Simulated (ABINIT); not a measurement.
# Beyond one shot: GaAs (F-43m), part 2 of 3

Wanted: G0W0 and self-consistent gaps of GaAs (F-43m), with the cost of the cycles.

ABINIT 10.8.3; LDA and many-body steps on it, plane waves. Known limits of the many-body steps: not at the basis limit; screening runs away on this mesh; no spin-orbit coupling; coarse k mesh.

So far. Step 4 (G0W0): The gap on the mesh goes from 0.27 eV to 1.09 eV, a correction of +0.83 eV. Step 5 (evGW0, cycle 1): Against G0W0 in ABINIT (4×4×4 mesh, 239 bands, screening to 244.9 eV, Godby-Needs plasmon pole), the gap moves by +0.203 eV. This first cycle still uses the starting levels; it takes the full correction, at all points of the mesh, and its linearised value is 1.093 eV.

## Step 6: evGW0, cycle 2

Level of this step: evGW0 on LDA, plane waves, norm-conserving pseudopotentials (ABINIT).

The corrected levels of the last cycle go back in.

The input, run.abi:

```
acell 3*1.0 Angstrom
rprim 
  0.000000000000 2.826850000000 2.826850000000
  2.826850000000 0.000000000000 2.826850000000
  2.826850000000 2.826850000000 0.000000000000
ntypat 2
znucl 31 33
natom 2
typat 1 2
xred 
  0.000000000000 0.000000000000 0.000000000000
  0.250000000000 0.250000000000 0.250000000000
pp_dirpath "pseudos"
pseudos "Ga.upf, As.upf"
ecut 45
ngkpt 4 4 4
nshiftk 1
shiftk 0 0 0
kptopt 1
chksymbreak 0
istwfk *1
occopt 1
irdwfk 1
optdriver 4
nband 239
gwcalctyp 10
ecutsigx 45
symsigma 1
nkptgw 8
kptgw 
  0.0000000000 0.0000000000 0.0000000000
  0.2500000000 0.0000000000 0.0000000000
  0.5000000000 0.0000000000 0.0000000000
  0.2500000000 0.2500000000 0.0000000000
  0.5000000000 0.2500000000 0.0000000000
  -0.2500000000 0.2500000000 0.0000000000
  0.5000000000 0.5000000000 0.0000000000
  -0.2500000000 0.5000000000 0.2500000000
bdgw 
  20 26
  20 26
  20 26
  20 26
  20 26
  20 26
  20 26
  20 26
ecuteps 9
irdscr 1
ppmodel 1
irdqps 1
indata_prefix "in"
outdata_prefix "out"
tmpdata_prefix "tmp"
```

On the command line:

```bash
> OMP_NUM_THREADS=1 mpirun -n 4 abinit run.abi > log
```

The log of the run:

```text
.Version 10.8.3 of ABINIT. v10.8.2 released Aug 2026.

 Symmetries : space group F-4 3 m (#216); Bravais cF (face-center cubic)
[... echo of the input left out ...]
== DATASET  1 ==================================================================
-   mpi_nproc: 4, omp_nthreads: 1 (-1 if OMP is not activated)

--- !DatasetInfo
iteration_state: {dtset: 1, }
dimensions: {natom: 2, nkpt: 8, mband: 239, nsppol: 1, nspinor: 1, nspden: 1, mpw: 4477, }
cutoff_energies: {ecut:  45.0, pawecutdg:  -1.0, }
[...]
.  kptgw no:  3; Maximum DeltaE = (   0.000   0.000) for band index:  1
[...]
.  kptgw no:  7; Maximum DeltaE = (   0.056   0.000) for band index:  6
.  kptgw no:  8; Maximum DeltaE = (   0.044  -0.000) for band index:  1

== END DATASET(S) ==============================================================
================================================================================

 -outvars: echo values of variables after computation  --------
           etotal      0.0000000000E+00
            nband         239
             nkpt           8
          spgroup         216
 [... the other variables as echoed above ...]

 Calculation completed.
```

Wall time 9.1 min (4 MPI ranks of Arm Neoverse V1, shared host); peak memory 2.4 GiB.

Numbers from this step:

* quasiparticle gap on the mesh: 1.156 eV
* gap of the density functional on the mesh: 0.2656 eV
* k of the valence top: 0, 0, 0
* k of the conduction bottom: 0, 0, 0
* least direct quasiparticle gap on the computed points: 1.156 eV

Against the cycle before, the gap moves by −0.140 eV.

## Step 7: evGW0, cycle 3

run.abi is that of step 6.

The log of the run:

```text
.Version 10.8.3 of ABINIT. v10.8.2 released Aug 2026.

 Symmetries : space group F-4 3 m (#216); Bravais cF (face-center cubic)
[... echo of the input left out ...]
== DATASET  1 ==================================================================
-   mpi_nproc: 4, omp_nthreads: 1 (-1 if OMP is not activated)

--- !DatasetInfo
iteration_state: {dtset: 1, }
dimensions: {natom: 2, nkpt: 8, mband: 239, nsppol: 1, nspinor: 1, nspden: 1, mpw: 4477, }
cutoff_energies: {ecut:  45.0, pawecutdg:  -1.0, }
[...]
.  kptgw no:  3; Maximum DeltaE = (   0.000   0.000) for band index:  1
[...]
.  kptgw no:  7; Maximum DeltaE = (  -0.007   0.000) for band index:  6
.  kptgw no:  8; Maximum DeltaE = (  -0.005  -0.000) for band index:  1

== END DATASET(S) ==============================================================
================================================================================

 -outvars: echo values of variables after computation  --------
           etotal      0.0000000000E+00
            nband         239
             nkpt           8
          spgroup         216
 [... the other variables as echoed above ...]

 Calculation completed.
```

The job ended after 9.1 min (4 MPI ranks; peak memory 2.4 GiB).

This step gave:

```
quasiparticle gap on the mesh                         : 1.175 eV
gap of the density functional on the mesh             : 0.2656 eV
k of the valence top                                  : 0, 0, 0
k of the conduction bottom                            : 0, 0, 0
least direct quasiparticle gap on the computed points : 1.175 eV
```

Against the cycle before, the gap moves by +0.019 eV.

## Step 8: evGW0, cycle 4

run.abi is that of step 7.

The log of the run:

```text
.Version 10.8.3 of ABINIT. v10.8.2 released Aug 2026.

 Symmetries : space group F-4 3 m (#216); Bravais cF (face-center cubic)
[... echo of the input left out ...]
== DATASET  1 ==================================================================
-   mpi_nproc: 4, omp_nthreads: 1 (-1 if OMP is not activated)

--- !DatasetInfo
iteration_state: {dtset: 1, }
dimensions: {natom: 2, nkpt: 8, mband: 239, nsppol: 1, nspinor: 1, nspden: 1, mpw: 4477, }
cutoff_energies: {ecut:  45.0, pawecutdg:  -1.0, }
[...]
.  kptgw no:  3; Maximum DeltaE = (   0.000   0.000) for band index:  1
[...]
.  kptgw no:  7; Maximum DeltaE = (   0.001   0.000) for band index:  6
.  kptgw no:  8; Maximum DeltaE = (   0.000  -0.000) for band index:  1

== END DATASET(S) ==============================================================
================================================================================

 -outvars: echo values of variables after computation  --------
           etotal      0.0000000000E+00
            nband         239
             nkpt           8
          spgroup         216
 [... the other variables as echoed above ...]

 Calculation completed.
```

Wall time 9 min (4 MPI ranks); peak memory 2.4 GiB; 36 min of CPU time.

Numbers from this step:

```
quasiparticle gap on the mesh                         : 1.173 eV
gap of the density functional on the mesh             : 0.2656 eV
k of the valence top                                  : 0, 0, 0
k of the conduction bottom                            : 0, 0, 0
least direct quasiparticle gap on the computed points : 1.173 eV
```

Against the cycle before, the gap moves by −0.002 eV.

## Step 9: Screening, 4×4×4 mesh, 239 bands, screening to 244.9 eV

This step: RPA screening on LDA, plane waves, norm-conserving pseudopotentials.

The input, run.abi:

```
acell 3*1.0 Angstrom
rprim 
  0.000000000000 2.826850000000 2.826850000000
  2.826850000000 0.000000000000 2.826850000000
  2.826850000000 2.826850000000 0.000000000000
ntypat 2
znucl 31 33
natom 2
typat 1 2
xred 
  0.000000000000 0.000000000000 0.000000000000
  0.250000000000 0.250000000000 0.250000000000
pp_dirpath "pseudos"
pseudos "Ga.upf, As.upf"
ecut 45
ngkpt 4 4 4
nshiftk 1
shiftk 0 0 0
kptopt 1
chksymbreak 0
istwfk *1
occopt 1
irdwfk 1
optdriver 3
nband 239
ecuteps 9
inclvkb 2
awtr 1
symchi 1
gwcalctyp 10
mbpt_sciss 0.754 eV
nqptdm 1
qptdm 
  0 0 0
indata_prefix "in"
outdata_prefix "out"
tmpdata_prefix "tmp"
```

The log of the run:

```text
.Version 10.8.3 of ABINIT. v10.8.2 released Aug 2026.

 Symmetries : space group F-4 3 m (#216); Bravais cF (face-center cubic)
[... echo of the input left out ...]
== DATASET  1 ==================================================================
-   mpi_nproc: 4, omp_nthreads: 1 (-1 if OMP is not activated)

--- !DatasetInfo
iteration_state: {dtset: 1, }
dimensions: {natom: 2, nkpt: 8, mband: 239, nsppol: 1, nspinor: 1, nspden: 1, mpw: 4477, }
cutoff_energies: {ecut:  45.0, pawecutdg:  -1.0, }
electrons: {nelect:   4.40000000E+01, charge:   0.00000000E+00, occopt:   1.00000000E+00, tsmear:   1.00000000E-02, }

 SCREENING: Calculation of the susceptibility and dielectric matrices

 Based on a program developped by R.W. Godby, V. Olevano, G. Onida, and L. Reining.
 Incorporated in ABINIT by V. Olevano, G.-M. Rignanese, and M. Torrent.
.Using double precision arithmetic ; gwpc =  8

[... cell and pseudopotentials left out ...]
--------------------------------------------------------------------------------

 ==== K-mesh for the wavefunctions ====
 Number of points in the irreducible wedge :     8
[... list of points left out ...]
 Together with 24 symmetry operations and time-reversal symmetry
 yields    64 points in the full Brillouin Zone.

 ==== Q-mesh for the screening function ====
 Number of points in the irreducible wedge :     8
[... list of points left out ...]
 Together with 24 symmetry operations and time-reversal symmetry
 yields    64 points in the full Brillouin Zone.

 setmesh: FFT mesh size selected  =    36x   36x   36
          total number of points  =        46656

 vcoul_init : cutoff-mode = AUXILIARY_FUNCTION
 q-points for optical limit:   1
     1)      0.000010    0.000020    0.000030

 Dielectric matrix will be calculated only for some
 selected q points provided by the user through the input variables
 nqptdm and qptdm

- screening: taking advantage of time-reversal symmetry
- Maximum band index for partially occupied states nbvw = 22
- Remaining bands to be divided among processors   nbcw = 217
- Number of bands treated by each node ~54

 rdqps: reading QP wavefunctions of the previous step
        looking for file in_QPS
 file not found, 1st iteration initialized with KS eigenelements

 screening : performing a first self-consistency
 update of the energies in W by a scissor operator
 applying a scissor operator of [eV] :   0.754

 Number of electrons calculated from density =   44.0000; Expected =   44.0000
 average of density, n =  0.144317
 r_s =    1.1827
 omega_plasma =   36.6450 [eV]

 calculating chi0 at frequencies [eV] :
  1    0.000000E+00    0.000000E+00
  2    0.000000E+00    3.664498E+01

--------------------------------------------------------------------------------
  q-point number  1        q = ( 0.000000, 0.000000, 0.000000) [r.l.u.]
--------------------------------------------------------------------------------
[... chi0 elements left out ...]
 For q-point:  0.000010 0.000020 0.000030
  dielectric constant = 241.2621
  dielectric constant without local fields = 248.7399

  Average fulfillment of the sum rule on Im[epsilon] for q-point    1 :     55.74  [%]
[... wings left out ...]
== END DATASET(S) ==============================================================
================================================================================

 -outvars: echo values of variables after computation  --------
           etotal      0.0000000000E+00
            nband         239
             nkpt           8
          spgroup         216
 [... the other variables as echoed above ...]

 Calculation completed.
```

Elapsed: 30 s, on 4 MPI ranks; peak memory 2.2 GiB; 2 min of CPU time.

Numbers from this step:

```
ε∞ with local fields, on this mesh, along the program's q direction : 241.3
the same without local fields                                       : 248.7
plasma frequency                                                    : 36.65 eV
plane waves in the screening matrix                                 : 411
```

This screening uses the functional's bands under a rigid shift, the mean opening of the cycle before.

## Step 10: Screening, 4×4×4 mesh, 239 bands, screening to 244.9 eV

This step: RPA screening on LDA from quasiparticle energies, plane waves, norm-conserving pseudopotentials.

run.abi, as its differences from that of step 9:

```diff
@@ -29,7 +29,13 @@
 symchi 1
+irdqps 1
 gwcalctyp 10
-mbpt_sciss 0.754 eV
-nqptdm 1
+nqptdm 7
 qptdm 
-  0 0 0
+  0.2500000000 0.0000000000 0.0000000000
+  0.5000000000 0.0000000000 0.0000000000
+  0.2500000000 0.2500000000 0.0000000000
+  0.5000000000 0.2500000000 0.0000000000
+  -0.2500000000 0.2500000000 0.0000000000
+  0.5000000000 0.5000000000 0.0000000000
+  -0.2500000000 0.5000000000 0.2500000000
 indata_prefix "in"
```

The input, mrgscr.stdin:

```
2
merged
q0_SCR
out_SCR
1
```

On the command line:

```bash
> OMP_NUM_THREADS=1 mpirun -n 4 abinit run.abi > log; mrgscr < mrgscr.stdin
```

The log of the run:

```text
.Version 10.8.3 of ABINIT. v10.8.2 released Aug 2026.

 Symmetries : space group F-4 3 m (#216); Bravais cF (face-center cubic)
[... echo of the input left out ...]
== DATASET  1 ==================================================================
-   mpi_nproc: 4, omp_nthreads: 1 (-1 if OMP is not activated)

--- !DatasetInfo
iteration_state: {dtset: 1, }
dimensions: {natom: 2, nkpt: 8, mband: 239, nsppol: 1, nspinor: 1, nspden: 1, mpw: 4477, }
cutoff_energies: {ecut:  45.0, pawecutdg:  -1.0, }
[...]
q-point number  1        q = ( 0.250000, 0.000000, 0.000000) [r.l.u.]
--------------------------------------------------------------------------------
[... chi0 elements left out ...]
  Average fulfillment of the sum rule on Im[epsilon] for q-point    2 :     63.55  [%]

--------------------------------------------------------------------------------
  q-point number  2        q = ( 0.500000, 0.000000, 0.000000) [r.l.u.]
--------------------------------------------------------------------------------
[... chi0 elements left out ...]
  Average fulfillment of the sum rule on Im[epsilon] for q-point    3 :     59.77  [%]

 [... 5 further q-points ...]
```

Elapsed: 3.8 min, on 4 MPI ranks; peak memory 2.3 GiB.

Numbers from this step:

* plasma frequency: 36.65 eV
* plane waves in the screening matrix: 411

This screening reads the quasiparticle levels of the cycle before.

## Step 11: evGW, cycle 1

This step: evGW on LDA, plane waves, norm-conserving pseudopotentials.

run.abi, as its differences from that of step 10:

```diff
@@ -23,12 +23,10 @@
 irdwfk 1
-optdriver 3
+optdriver 4
 nband 239
-ecuteps 9
-inclvkb 2
-awtr 1
-symchi 1
-irdqps 1
 gwcalctyp 10
-nqptdm 7
-qptdm 
+ecutsigx 45
+symsigma 1
+nkptgw 8
+kptgw 
+  0.0000000000 0.0000000000 0.0000000000
   0.2500000000 0.0000000000 0.0000000000
@@ -40,2 +38,15 @@
   -0.2500000000 0.5000000000 0.2500000000
+bdgw 
+  20 26
+  20 26
+  20 26
+  20 26
+  20 26
+  20 26
+  20 26
+  20 26
+ecuteps 9
+irdscr 1
+ppmodel 1
+irdqps 1
 indata_prefix "in"
```

On the command line:

```bash
> OMP_NUM_THREADS=1 mpirun -n 4 abinit run.abi > log
```

The log of the run:

```text
.Version 10.8.3 of ABINIT. v10.8.2 released Aug 2026.

 Symmetries : space group F-4 3 m (#216); Bravais cF (face-center cubic)
[... echo of the input left out ...]
== DATASET  1 ==================================================================
-   mpi_nproc: 4, omp_nthreads: 1 (-1 if OMP is not activated)

--- !DatasetInfo
iteration_state: {dtset: 1, }
dimensions: {natom: 2, nkpt: 8, mband: 239, nsppol: 1, nspinor: 1, nspden: 1, mpw: 4477, }
cutoff_energies: {ecut:  45.0, pawecutdg:  -1.0, }
[...]
.  kptgw no:  6; Maximum DeltaE = (  -0.039   0.000) for band index:  6
.  kptgw no:  7; Maximum DeltaE = (  -0.077   0.000) for band index:  6
.  kptgw no:  8; Maximum DeltaE = (  -0.051  -0.000) for band index:  6

== END DATASET(S) ==============================================================
================================================================================

 -outvars: echo values of variables after computation  --------
           etotal      0.0000000000E+00
            nband         239
             nkpt           8
          spgroup         216
 [... the other variables as echoed above ...]

 Calculation completed.
```

It took 9.1 min on 4 MPI ranks; peak memory 2.4 GiB.

This step gave:

```
quasiparticle gap on the mesh                         : 1.215 eV
gap of the density functional on the mesh             : 0.2656 eV
k of the valence top                                  : 0, 0, 0
k of the conduction bottom                            : 0, 0, 0
least direct quasiparticle gap on the computed points : 1.215 eV
```

Against G0W0 in ABINIT (4×4×4 mesh, 239 bands, screening to 244.9 eV, Godby-Needs plasmon pole), the gap moves by +0.122 eV.

## Step 12: Screening, 4×4×4 mesh, 239 bands, screening to 244.9 eV

This step: RPA screening on LDA, plane waves, norm-conserving pseudopotentials.

The input, run.abi:

```
acell 3*1.0 Angstrom
rprim 
  0.000000000000 2.826850000000 2.826850000000
  2.826850000000 0.000000000000 2.826850000000
  2.826850000000 2.826850000000 0.000000000000
ntypat 2
znucl 31 33
natom 2
typat 1 2
xred 
  0.000000000000 0.000000000000 0.000000000000
  0.250000000000 0.250000000000 0.250000000000
pp_dirpath "pseudos"
pseudos "Ga.upf, As.upf"
ecut 45
ngkpt 4 4 4
nshiftk 1
shiftk 0 0 0
kptopt 1
chksymbreak 0
istwfk *1
occopt 1
irdwfk 1
optdriver 3
nband 239
ecuteps 9
inclvkb 2
awtr 1
symchi 1
gwcalctyp 10
mbpt_sciss 0.831 eV
nqptdm 1
qptdm 
  0 0 0
indata_prefix "in"
outdata_prefix "out"
tmpdata_prefix "tmp"
```

The log of the run:

```text
.Version 10.8.3 of ABINIT. v10.8.2 released Aug 2026.

 Symmetries : space group F-4 3 m (#216); Bravais cF (face-center cubic)
[... echo of the input left out ...]
== DATASET  1 ==================================================================
-   mpi_nproc: 4, omp_nthreads: 1 (-1 if OMP is not activated)

--- !DatasetInfo
iteration_state: {dtset: 1, }
dimensions: {natom: 2, nkpt: 8, mband: 239, nsppol: 1, nspinor: 1, nspden: 1, mpw: 4477, }
cutoff_energies: {ecut:  45.0, pawecutdg:  -1.0, }
[...]
[... chi0 elements left out ...]
 For q-point:  0.000010 0.000020 0.000030
  dielectric constant = 225.7237
  dielectric constant without local fields = 232.3775

  Average fulfillment of the sum rule on Im[epsilon] for q-point    1 :     55.81  [%]
[... wings left out ...]
== END DATASET(S) ==============================================================
================================================================================

 -outvars: echo values of variables after computation  --------
           etotal      0.0000000000E+00
            nband         239
             nkpt           8
          spgroup         216
 [... the other variables as echoed above ...]

 Calculation completed.
```

The job ended after 31 s (4 MPI ranks; peak memory 2.3 GiB; 2.1 min of CPU time).

Numbers from this step:

```yaml
eps_infinity_with_local_fields_on_this_mesh_along_the_program_s_q_direction: 225.7
the_same_without_local_fields: 232.4
plasma_frequency: 36.65 eV
plane_waves_in_the_screening_matrix: 411
```

This screening uses the functional's bands under a rigid shift, the mean opening of the cycle before.

(Part 2 of 3 ends here.)

[Paths, hosts, dates, memory and timing lines, banners, echoed tables and standing remarks are left out of the program output.]

[Logs are printed without paths, hosts, clocks, repeated set-up lines and the standing remarks that a program may print on its own settings, such as how far it seeks lower states.]

[Runs of the session that timed out or met a known fault of the program may be left out.]

[Hosts, paths, dates, database ids (printed as entryN), source tags and the programs' standing remarks are cut or masked in the printed files.]

[G0W0 gaps are taken among the corrected bands and points alone; a level outside them can change the order at an edge.]

[Where the unnamed code stands beside ABINIT at settings called matched, ABINIT's density can come from a denser mesh and the files from another edition; pairs whose starting gaps differed by over 0.03 eV were left out, so agreement reads better than it is.]
